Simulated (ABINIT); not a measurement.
Two runs on AgBr (Fm-3m).

The database entry behind the starting cell differs from later determinations by our own check (about 0.6 % short of the room-temperature cell), so it need not match the best structure at ambient conditions.

It takes space group Fm-3m (No. 225, cubic). Conventional cell: a = 5.740 Å, b = 5.740 Å, c = 5.740 Å, α = 90.00°, β = 90.00°, γ = 90.00°. Nearest to Ag lie 6 Br at 2.87 Å. Nearest to Br lie 6 Ag at 2.87 Å. Farther neighbours and most contacts between anions are not listed.

```xyz
2
Lattice="0.0000 2.8702 2.8702 2.8702 0.0000 2.8702 2.8702 2.8702 0.0000" Properties=species:S:1:pos:R:3 pbc="T T T"
Ag    0.0000    0.0000    0.0000
Br    2.8702    2.8702    2.8702
```

The cell and positions come from the Crystallography Open Database and are kept as given unless a step says otherwise.

The first (ABINIT, G0W0 on PBE, norm-conserving files, 4×4×4 mesh, 136 bands, screening to 163.3 eV, Godby-Needs plasmon pole) moved the gap on the mesh from 0.67 eV to 1.63 eV.

**Question.** What gap does the second give (ABINIT, evGW0 on PBE, norm-conserving files, 4×4×4 mesh, 136 bands, screening to 163.3 eV, Godby-Needs plasmon pole, carried to self-consistency)?

1.79 eV, that is +0.17 eV from the first. Updating the levels in G widens the gap a little.

The 4×4×4 mesh is coarse for this cell, which bears on the long-range parts of exchange and screening.

A d shell, filled or nearly so, lies near the gap. One-shot GW converges very slowly in bands there, not always from below, and on a semilocal start the gap tends to come out low; starts rich in exact exchange can overshoot instead.

Wall times in the study that this comes from, which may hold more runs than are used here (ABINIT, PBE, AgBr, 2 atoms, cutoff 37 Ha), all on 4 MPI ranks of Arm Neoverse V1, shared host:

| run | k-mesh | bands | screening cutoff | frequencies | runs | wall time |
| --- | --- | --- | --- | --- | --- | --- |
| SCF | 6×6×6 | – | – | – | 1 | 12 s |
| states at fixed density | 4×4×4 | 144 | – | – | 1 | 66 s |
| screening | 4×4×4 | 136 | 6 Ha | plasmon pole | 1 | 43 s |
| G0W0 self-energy | 4×4×4 | 136 | 6 Ha | plasmon pole | 1 | 13 s |
| evGW0 self-energy, one cycle | 4×4×4 | 136 | 6 Ha | plasmon pole | 3 | 4 min each |

Each time is that of one step. Some steps read the files of earlier runs, which need not all be listed here.

[Paths, hosts, dates, memory and timing lines, banners, echoed tables and standing remarks are left out of the program output.]

[Logs are printed without paths, hosts, clocks, repeated set-up lines and the standing remarks that a program may print on its own settings, such as how far it seeks lower states.]

[Runs of the session that timed out or met a known fault of the program may be left out.]

[Hosts, paths, dates, database ids (printed as entryN), source tags and the programs' standing remarks are cut or masked in the printed files.]

[G0W0 gaps are taken among the corrected bands and points alone; a level outside them can change the order at an edge.]

[Where the unnamed code stands beside ABINIT at settings called matched, ABINIT's density can come from a denser mesh and the files from another edition; pairs whose starting gaps differed by over 0.03 eV were left out, so agreement reads better than it is.]
